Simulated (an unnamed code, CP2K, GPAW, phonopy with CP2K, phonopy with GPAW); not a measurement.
## ZrS2 (P-3m1): bases and programs for finite displacements

Wanted: supercells of ZrS2 (P-3m1) of one size, with several sources of forces.

Program: the unnamed code. Level of theory: DFT LDA, scalar-relativistic, plane waves, PAW (first level). Results are calculated unless marked as measured.

**Measured values to reproduce.**

For ZrS2, trigonal layered 1T (bulk crystal), “High temperature equilibrium of 3D and 2D chalcogenide perovskites” (2022, arxiv:2212.01429) quotes earlier work: lattice constant a 3.663 Å [Literature value quoted for comparison; measurement temperature not given]; lattice constant c 5.821 Å [Literature value quoted for comparison; measurement temperature not given].

For ZrS2, 1T octahedral layered (bulk crystal), “Stress-Tuned Optical Transitions in Layered 1T-MX2 (M= Hf, Zr, Sn; X= S, Se) Crystals” (2022, arxiv:2210.12074) quotes earlier work: band gap (fundamental indirect gap, quoted from earlier experiment) 1.68 eV [Literature value; other experiments cited in the same table give 1.70 and 1.78 eV.].

### 1. Starting point

The structure is trigonal, space group P-3m1 (No. 164). The conventional cell has a = 3.691 Å, b = 3.691 Å, c = 6.041 Å, α = 90.00°, β = 90.00°, γ = 120.00°. Nearest to Zr lie 6 S at 2.57 Å. Nearest to S lie 3 Zr at 2.57 Å. Farther neighbours and most contacts between anions are not listed.

### 2. A probe with smearing

A cheap run with smearing and empty bands tells whether the crystal has a gap, which sets the smearing width and the k meshes later on.

input.yaml reads:

```yaml
crystal:
  lattice:
    - [3.69138255, 0.0, 0.0]
    - [-1.84569127, 3.19683106, 0.0]
    - [0.0, 0.0, 6.04107701]
  atoms:
    - { symbol: Zr, position: [0.0, 0.0, 0.0] }
    - { symbol: S, position: [0.66666667, 0.33333333, 0.76209003] }
    - { symbol: S, position: [0.33333333, 0.66666667, 0.23790997] }
kpoints:
  mp_grid: { grid: [6, 6, 4] }
hamiltonian:
  xc: lda
scf:
  occupations: { method: gaussian, width: 0.1 }
output:
  forces: true
  stress: true
  eigenvalues: true
```

Launch:

```
$ dft run input.yaml --threads 4 --pin off --max-ram 17408MiB --backend cpu --events-out ev --progress --plain --runs-dir out
```

Numbers of over 12 decimals in the logs are rounded to 6 here.

The log of the run:

```text
Engine: dft, aarch64-unknown-linux-gnu
Pseudopotentials: kind: paw
Pseudopotential: Zr, paw, valence charge 12, recommended cutoff 420 eV (normal), Zr.paw
Pseudopotential: S, paw, valence charge 6, recommended cutoff 420 eV (normal), S.paw
Functional definition: SPW92
  exchange = slater_x
  correlation = pw_c
Crystal: 3 atoms, lattice volume = 71.289 Å³
Basis set: ecut = 420 eV, 1389 PW (Γ)
Bands: 16, of which v1, the nominal top of the filled ones, is band 12 counted from 1 (11 counted from 0)
Symmetry: 12 space group operations
Space group: P-3m1 (ITA 164), of the structure as read, at distance tolerance 4.1e-5 Å
k-points: 24 of 144
Non-local potential: Zr, projectors of the file, l = 0: 3, l = 1: 2, l = 2: 2, l = 3: 2
Non-local potential: S, projectors of the file, l = 0: 2, l = 1: 2, l = 2: 2
PAW form: soft (Blöchl's): semilocal exchange-correlation on the pseudo side does not see the compensation charge
[...]
E_ewald      = -1268.283280
  E_core_change = 0.676796  (= ΣΔE_core)
  E_smearing   = -0.000000  (= −TS)
  E_closure    = 0.000000  (closes the sum)
  Σ components = -5821.181089   (vs F -5821.181089, Δ=0.00e0)
--- Forces (eV/Å), atoms counted from 1 ---
  atom   1  Zr     0.00000000    -0.00000000     0.00000000
  atom   2  S     -0.00000000     0.00000000     0.30800254
  atom   3  S      0.00000000    -0.00000000    -0.30800254
  max |Σ_I F_I| component: 2.78e-17 eV/Å
--- Stress (GPa, compression-positive) ---
       -5.029775      -0.000000      -0.000000
        0.000000      -5.029775       0.000000
       -0.000000       0.000000      -3.443160
  P = ⅓ Tr σ = -4.5009 GPa (-45.009 kbar)
--- Band table (eV; the first three rows and the last of 24) ---
  k-point 0: bands = [... 8 lower, 3.4352, 6.1423, 6.1423, 6.1715, 7.6964, 7.6964, 8.5235, 11.1864]
  k-point 1: bands = [... 8 lower, 3.4489, 5.4018, 6.0917, 6.0917, 7.6830, 7.6830, 8.7415, 11.3315]
  k-point 2: bands = [... 8 lower, 3.4630, 4.5651, 6.0421, 6.0421, 7.6693, 7.6693, 8.8494, 11.4859]
  k-point 23: bands = [... 8 lower, 3.1342, 4.3367, 4.4721, 4.4721, 8.3937, 9.0446, 9.0446, 11.6762]
[key lines of the parts left out:]
SCF converged after 6 iterations
Free energy (F): -5821.181089 eV
Fermi energy:    6.656723 eV
```

Elapsed: 0.61 s, on 4 threads of Arm Neoverse V1, shared host; peak memory 0.33 GiB.

Numbers from this step:

```yaml
pressure: -4.501 GPa
gap_on_the_k_mesh: 0.9494 eV
volume_per_atom: 23.76 Å³
```

A gap of 0.95 eV opens on this mesh, so the crystal is taken as an insulator; the start stands at -4.5 GPa.

### 3. Relaxation

Harmonic phonons need atoms free of forces, and the cell at zero pressure is wanted, so the reference level first brings cell and atoms to rest.

input.yaml, the sections that differ from step 2:

```yaml
kpoints:
  mp_grid: { grid: [9, 9, 4] }
scf:
  occupations: { method: gaussian, width: 0.02 }
relax:
  adjacent_minimum: "off"
  f_tol: 0.005
  max_steps: 80
  cell: { stress_tol: 0.05 }
# crystal, hamiltonian, output: as in step 2
```

The log of the run:

```text
[...]
Crystal: 3 atoms, lattice volume = 71.289 Å³
Basis set: ecut = 420 eV, 1389 PW (Γ)
Bands: 16, of which v1, the nominal top of the filled ones, is band 12 counted from 1 (11 counted from 0)
Symmetry: 12 space group operations
[...]
k-points: 43 of 324
[...]
SCF iter   1: F=—  HF=-5821.200139 eV  |F-HF|=—  |Δ(HF+E_count)|=         —  Δρ=6.67e-3  dr2=5.09e-2  ethr=1.77e-3  ⟨swp⟩=6.0  Hψ=3828  notcnv=0
[...]
SCF iter   6: F=-5821.190383 eV  HF=-5821.190383 eV  |F-HF|=2.08e-8  |Δ(HF+E_count)|=   1.12e-6  Δρ=7.01e-6  dr2=5.43e-8  ethr=4.17e-10  ⟨swp⟩=3.6  Hψ=2847  notcnv=0
SCF 1 converged in 6 iterations: F = -5821.190383 eV  dr2 = 5.43e-8
[...]
relax step   1: F+E_penalty+E_count = -5821.19038287 eV  Δ(F+E_penalty+E_count) = +0.000e0 eV  max|allowed force component| = 2.990e-1 eV/Å  Δτ_max = 0.0000 Å  P = -4.557 GPa  Ω = 71.289 Å³  (6 SCF iters, dr2 threshold 1.00e-7 eV, accepted)
[...]
relax step   2: F+E_penalty+E_count = -5821.23087242 eV  Δ(F+E_penalty+E_count) = -4.049e-2 eV  max|allowed force component| = 1.379e-1 eV/Å  Δτ_max = 0.1021 Å  P = +3.156 GPa  Ω = 62.181 Å³  energy of the carried Pulay correction = +1.011e-3 eV  (6 SCF iters, dr2 threshold 3.00e-7 eV, accepted)
[...]
relax step   4: F+E_penalty+E_count = -5821.27567443 eV  Δ(F+E_penalty+E_count) = -3.457e-3 eV  max|allowed force component| = 1.820e-2 eV/Å  Δτ_max = 0.0282 Å  P = -0.040 GPa  Ω = 63.218 Å³  energy of the carried Pulay correction = +8.887e-4 eV  (5 SCF iters, dr2 threshold 3.00e-7 eV, accepted)
[...]
relax step   6: F+E_penalty+E_count = -5821.27503567 eV  Δ(F+E_penalty+E_count) = +6.664e-4 eV  max|allowed force component| = 6.723e-4 eV/Å  Δτ_max = 0.0000 Å  P = -0.008 GPa  Ω = 63.321 Å³  stress off target by 1.45e-2 GPa  SCF on the basis re-selected at this cell (its energy is not comparable with the rows above)  (5 SCF iters)
basis re-selected at this cell: Δ(F+E_penalty+E_count) = +6.664e-4 eV, ΔP = -0.006 GPa vs the last step (what re-selecting the basis moved, of the pressure what is left beyond the Pulay correction that the steps carried, after the strain that the cell walked since its last selection, with what the two solves' SCF thresholds leave and, on support functions, any second-order correction that the steps lacked; it is no measure of the basis error at this ecutwfc). The dense FFT grid was sized anew with the basis: this SCF ran on 25×25×40 points, the steps before it on 25×25×45, so part of this shift can come from that change (see relax.cell in the input reference). [rest of the remark cut]
SCF converged after 5 iterations
Free energy (F): -5821.275036 eV
[...]
Internal energy: -5821.275036 eV  (E = F + TS)
E sigma→0 (E₀):  -5821.275036 eV
Fermi energy:    8.309679 eV
[...]
--- Forces (eV/Å), atoms counted from 1 ---
  atom   1  Zr     0.00000000    -0.00000000     0.00000000
  atom   2  S     -0.00000000    -0.00000000    -0.00067228
  atom   3  S      0.00000000     0.00000000     0.00067228
  max |Σ_I F_I| component: 5.18e-31 eV/Å
--- Stress (GPa, compression-positive) ---
       -0.004258       0.000000      -0.000000
        0.000000      -0.004258      -0.000000
       -0.000000      -0.000000      -0.014459
  P = ⅓ Tr σ = -0.0077 GPa (-0.077 kbar)
--- Band table (eV; the first three rows and the last of 43) ---
  k-point 0: bands = [... 8 lower, 4.9600, 7.8161, 7.8161, 8.0531, 9.3491, 9.3491, 10.0395, 12.7022]
  k-point 1: bands = [... 8 lower, 4.9920, 6.9658, 7.6987, 7.6987, 9.3191, 9.3191, 10.3794, 12.9935]
  k-point 2: bands = [... 8 lower, 5.0258, 5.6855, 7.5861, 7.5861, 9.2880, 9.2880, 10.5139, 13.3172]
  k-point 42: bands = [... 8 lower, 4.6928, 5.5453, 5.9791, 5.9791, 10.2050, 10.6258, 10.6258, 13.7345]
--- Relaxed structure (5 steps of the walk, 5 accepted, 1 SCFs on fresh bases) ---
  F+E_penalty+E_count = -5821.27503567 eV   max|allowed force component| = 6.723e-4 eV/Å   (the final SCF, on the basis selected at the relaxed cell)
  cell:  # Å, volume = 63.3210 Å³
    - [3.595865, -2.812053923236854e-9, 0]
    - [-1.797932, 3.114110, 0]
    - [0, 0, 5.654713]
  atoms:
    - { symbol: Zr, position: [0, 0, -1.9143644674674844e-19] }
    - { symbol: S, position: [0.666667, 0.333333, 0.743351] }
    - { symbol: S, position: [0.333333, 0.666667, 0.256649] }
```

Wall time 5.4 s (4 threads); peak memory 0.39 GiB; 20 s of CPU time.

The steps of the relaxation:

```csv
step,energy less that of the first step (eV),largest force component (eV/Å),pressure (GPa),volume (Å³)
1,0.0000,0.2990,-4.56,71.29
2,-0.0405,0.1379,3.16,62.18
3,-0.0818,0.0181,-0.34,64.49
4,-0.0853,0.0182,-0.04,63.22
5,-0.0853,0.0006,0.00,63.32
6*,-0.0847,0.0007,-0.01,63.32
```

Relaxation steps marked * repeat the geometry before them on a plane-wave basis chosen anew for their cell, so energy and pressure can jump there.

The run keeps the 12 symmetry operations that it works with, so distortions that break them were not tested.

```
conventional cell, symmetrised  before  after   change
                         a (Å)   3.691  3.596   -2.6 %
                         b (Å)   3.691  3.596   -2.6 %
                         c (Å)   6.041  5.655   -6.4 %
              volume (Å³/atom)   23.76  21.11  -11.2 %
```

The atoms that moved most (Å, as changes of fractional coordinates times the final cell):

| atom | dx | dy | dz | length |
| --- | --- | --- | --- | --- |
| S3 | 0.000 | 0.000 | 0.106 | 0.106 |
| S2 | 0.000 | 0.000 | -0.106 | 0.106 |

Final coordinates:

```xyz
3
Lattice="3.5959 0.0000 0.0000 -1.7979 3.1141 0.0000 0.0000 0.0000 5.6547" Properties=species:S:1:pos:R:3 pbc="T T T"
Zr    0.0000    0.0000    0.0000
S     1.7979    1.0380    4.2034
S     0.0000    2.0761    1.4513
```

Numbers from this step:

```
pressure          : -0.007659 GPa
gap on the k-mesh : 0.5146 eV
volume per atom   : 21.11 Å³
```

### 4. Relaxing the cell and atoms

The search is taken up again on a mesh that suits the gap found.

input.yaml, the sections that differ from step 3:

```yaml
crystal:
  lattice:
    - [3.5958645818, -2.8e-09, 0.0]
    - [-1.7979322884, 3.1141100778, 0.0]
    - [0.0, 0.0, 5.6547130857]
  atoms:
    - { symbol: Zr, position: [0.0, 0.0, 0.0] }
    - { symbol: S, position: [0.6666666667, 0.3333333333, 0.7433513593] }
    - { symbol: S, position: [0.3333333333, 0.6666666667, 0.2566486407] }
kpoints:
  mp_grid: { grid: [9, 9, 6] }
# hamiltonian, scf, output, relax: as in step 3
```

The log of the run:

```text
[...]
Crystal: 3 atoms, lattice volume = 63.321 Å³
Basis set: ecut = 420 eV, 1231 PW (Γ)
Bands: 16, of which v1, the nominal top of the filled ones, is band 12 counted from 1 (11 counted from 0)
Symmetry: 12 space group operations
[...]
k-points: 62 of 486
[...]
SCF iter   1: F=—  HF=-5821.282995 eV  |F-HF|=—  |Δ(HF+E_count)|=         —  Δρ=6.62e-3  dr2=4.02e-2  ethr=1.77e-3  ⟨swp⟩=6.1  Hψ=5534  notcnv=0
[...]
SCF iter   6: F=-5821.275173 eV  HF=-5821.275173 eV  |F-HF|=5.49e-9  |Δ(HF+E_count)|=   4.13e-7  Δρ=5.41e-6  dr2=2.49e-8  ethr=4.17e-10  ⟨swp⟩=5.7  Hψ=4366  notcnv=0
SCF 1 converged in 6 iterations: F = -5821.275173 eV  dr2 = 2.49e-8
[...]
relax step   1: F+E_penalty+E_count = -5821.27517310 eV  Δ(F+E_penalty+E_count) = +0.000e0 eV  max|allowed force component| = 1.210e-3 eV/Å  Δτ_max = 0.0000 Å  P = -0.009 GPa  Ω = 63.321 Å³  (6 SCF iters, dr2 threshold 1.00e-7 eV, accepted)
[...]
eigensolver tolerance schedule: the retry pair's looser diagonalisation over-reported the residual by 1870.41 of it (diagonalisation noise at 0.14 of the residual, at the tolerance the schedule requests for it); recorded, not acted on — ethr = c·dr2/N_el stays at c = 1.0e-1
[...]
SCF 2 converged in 5 iterations: F = -5821.275173 eV  dr2 = 7.83e-12
relax step   2: F+E_penalty+E_count = -5821.27517310 eV  Δ(F+E_penalty+E_count) = -5.250e-9 eV  max|allowed force component| = 1.205e-3 eV/Å  Δτ_max = 0.0000 Å  P = -0.009 GPa  Ω = 63.321 Å³  stress off target by 1.29e-2 GPa  SCF on the basis re-selected at this cell (its energy is not comparable with the rows above)  (5 SCF iters)
basis re-selected at this cell: Δ(F+E_penalty+E_count) = -5.250e-9 eV, ΔP = -0.000 GPa vs the last step (what re-selecting the basis moved, of the pressure what is left beyond the Pulay correction that the steps carried, after the strain that the cell walked since its last selection, with what the two solves' SCF thresholds leave and, on support functions, any second-order correction that the steps lacked; it is no m [...]
SCF converged after 5 iterations
Free energy (F): -5821.275173 eV
[...]
Internal energy: -5821.275173 eV  (E = F + TS)
E sigma→0 (E₀):  -5821.275173 eV
Fermi energy:    8.309634 eV
[...]
--- Forces (eV/Å), atoms counted from 1 ---
  atom   1  Zr     0.00000000     0.00000000     0.00000000
  atom   2  S     -0.00000000    -0.00000000    -0.00120483
  atom   3  S      0.00000000     0.00000000     0.00120483
  max |Σ_I F_I| component: 1.85e-17 eV/Å
--- Stress (GPa, compression-positive) ---
       -0.007278      -0.000000       0.000000
        0.000000      -0.007278      -0.000000
        0.000000      -0.000000      -0.012907
  P = ⅓ Tr σ = -0.0092 GPa (-0.092 kbar)
--- Band table (eV; the first three rows and the last of 62) ---
  k-point 0: bands = [... 8 lower, 4.9599, 7.8160, 7.8160, 8.0529, 9.3492, 9.3492, 10.0395, 12.7022]
  k-point 1: bands = [... 8 lower, 4.9758, 7.4853, 7.7567, 7.7567, 9.3344, 9.3344, 10.2542, 12.8447]
  k-point 2: bands = [... 8 lower, 5.0087, 6.4182, 7.6418, 7.6418, 9.3038, 9.3038, 10.4600, 13.1503]
  k-point 61: bands = [... 8 lower, 4.6928, 5.5453, 5.9790, 5.9790, 10.2051, 10.6258, 10.6258, 13.7345]
--- Relaxed structure (1 steps of the walk, 1 accepted, 1 SCFs on fresh bases) ---
[...]
cell:  # Å, volume = 63.3210 Å³
    - [3.595865, -2.8433757430786043e-9, 0.0]
    - [-1.797932, 3.114110, 0.0]
    - [0.0, 0.0, 5.6547130857]
  atoms:
    - { symbol: Zr, position: [0.0, 0.0, 0.0] }
    - { symbol: S, position: [0.666667, 0.333333, 0.743351] }
    - { symbol: S, position: [0.333333, 0.666667, 0.2566486407] }
```

It took 2.2 s on 4 threads; peak memory 0.39 GiB; 8 s of CPU time.

Little changed from the start: no atom moved by 0.005 Å and no cell edge by 0.1 %.

Worked out from the results:

```yaml
pressure: -0.009155 GPa
gap_on_the_k_mesh: 0.5148 eV
```

### 5. Tight relaxation

Linear response wants forces and stress near zero, so the relaxation is tightened. Mesh or smearing change with it, which can move the cell a little.

input.yaml, as its differences from that of step 4:

```diff
@@ -14,3 +14,3 @@
 scf:
-  occupations: { method: gaussian, width: 0.02 }
+  occupations: { method: fixed }
 output:
@@ -21,4 +21,4 @@
   adjacent_minimum: "off"
-  f_tol: 0.005
-  max_steps: 80
-  cell: { stress_tol: 0.05 }
+  f_tol: 0.001
+  max_steps: 60
+  cell: { stress_tol: 0.01 }
```

The log of the run:

```text
[...]
Crystal: 3 atoms, lattice volume = 63.321 Å³
Basis set: ecut = 420 eV, 1231 PW (Γ)
Bands: 16, of which v1, the nominal top of the filled ones, is band 12 counted from 1 (11 counted from 0)
Symmetry: 12 space group operations
[...]
k-points: 62 of 486
[...]
SCF iter   1: F=—  HF=-5821.283005 eV  |F-HF|=—  |Δ(HF+E_count)|=         —  Δρ=6.63e-3  dr2=4.03e-2  ethr=1.77e-3  ⟨swp⟩=4.7  Hψ=4863  notcnv=0  defer=98
[...]
SCF iter   6: F=-5821.275173 eV  HF=-5821.275173 eV  |F-HF|=5.17e-9  |Δ(HF+E_count)|=   4.06e-7  Δρ=5.44e-6  dr2=2.52e-8  ethr=4.17e-10  ⟨swp⟩=7.0  Hψ=4847  notcnv=0
SCF 1 converged in 6 iterations: F = -5821.275173 eV  dr2 = 2.52e-8
[...]
relax step   1: F+E_penalty+E_count = -5821.27517310 eV  Δ(F+E_penalty+E_count) = +0.000e0 eV  max|allowed force component| = 1.210e-3 eV/Å  Δτ_max = 0.0000 Å  P = -0.009 GPa  Ω = 63.321 Å³  (6 SCF iters, dr2 threshold 1.00e-7 eV, accepted)
[...]
relax step   2: F+E_penalty+E_count = -5821.27517972 eV  Δ(F+E_penalty+E_count) = -6.620e-6 eV  max|allowed force component| = 3.124e-3 eV/Å  Δτ_max = 0.0013 Å  P = -0.000 GPa  Ω = 63.268 Å³  energy of the carried Pulay correction = +6.405e-6 eV  (6 SCF iters, dr2 threshold 3.65e-10 eV, accepted)
[...]
relax step   4: F+E_penalty+E_count = -5821.27517557 eV  Δ(F+E_penalty+E_count) = +3.450e-6 eV  max|allowed force component| = 1.534e-5 eV/Å  Δτ_max = 0.0000 Å  P = +0.000 GPa  Ω = 63.289 Å³  stress off target by 1.64e-3 GPa  SCF on the basis re-selected at this cell (its energy is not comparable with the rows above)  (5 SCF iters)
[...]
SCF converged after 5 iterations
Free energy (F): -5821.275176 eV
[...]
Internal energy: -5821.275176 eV  (E = F + TS)
E sigma→0 (E₀):  -5821.275176 eV
Fermi energy:    8.063007 eV
[...]
--- Forces (eV/Å), atoms counted from 1 ---
  atom   1  Zr    -0.00000000    -0.00000000     0.00000000
  atom   2  S     -0.00000000     0.00000000     0.00001534
  atom   3  S      0.00000000    -0.00000000    -0.00001534
  max |Σ_I F_I| component: 1.85e-17 eV/Å
--- Stress (GPa, compression-positive) ---
        0.001013       0.000000      -0.000000
        0.000000       0.001013       0.000000
        0.000000       0.000000      -0.001643
  P = ⅓ Tr σ = 0.0001 GPa (0.001 kbar)
--- Band table (eV; the first three rows and the last of 62) ---
  k-point 0: bands = [... 8 lower, 4.9675, 7.8239, 7.8239, 8.0630, 9.3570, 9.3570, 10.0465, 12.7078]
  k-point 1: bands = [... 8 lower, 4.9834, 7.4944, 7.7643, 7.7643, 9.3421, 9.3421, 10.2615, 12.8508]
  k-point 2: bands = [... 8 lower, 5.0165, 6.4256, 7.6488, 7.6488, 9.3113, 9.3113, 10.4671, 13.1577]
  k-point 61: bands = [... 8 lower, 4.7009, 5.5503, 5.9867, 5.9867, 10.2134, 10.6327, 10.6327, 13.7440]
--- Relaxed structure (3 steps of the walk, 3 accepted, 1 SCFs on fresh bases) ---
[...]
cell:  # Å, volume = 63.2887 Å³
    - [3.595645, -2.8432017936819354e-9, -1.193740823617916e-19]
    - [-1.797822, 3.113920, 0]
    - [-1.877229162193703e-19, 0, 5.652523]
  atoms:
    - { symbol: Zr, position: [0, 0, 0] }
    - { symbol: S, position: [0.666667, 0.333333, 0.743227] }
    - { symbol: S, position: [0.333333, 0.666667, 0.256773] }
```

Wall time 4.1 s (4 threads); peak memory 0.39 GiB; 15 s of CPU time.

Little changed from the start: no atom moved by 0.005 Å and no cell edge by 0.1 %.

Worked out from the results:

- pressure: 1.28e-4 GPa
- gap on the k-mesh: 0.5115 eV
- volume per atom: 21.10 Å³

The pressure is down to 1.3e-4 GPa, small enough for phonons.

(Continued in part 2 of 3.)

[Host names and launcher messages were left out of these logs when they were recorded.]

[Logs are printed without paths, hosts, clocks, repeated set-up lines and the standing remarks that a program may print on its own settings, such as how far it seeks lower states.]

[Hosts, paths, dates, database ids (printed as entryN), source tags and the programs' standing remarks are cut or masked in the printed files.]
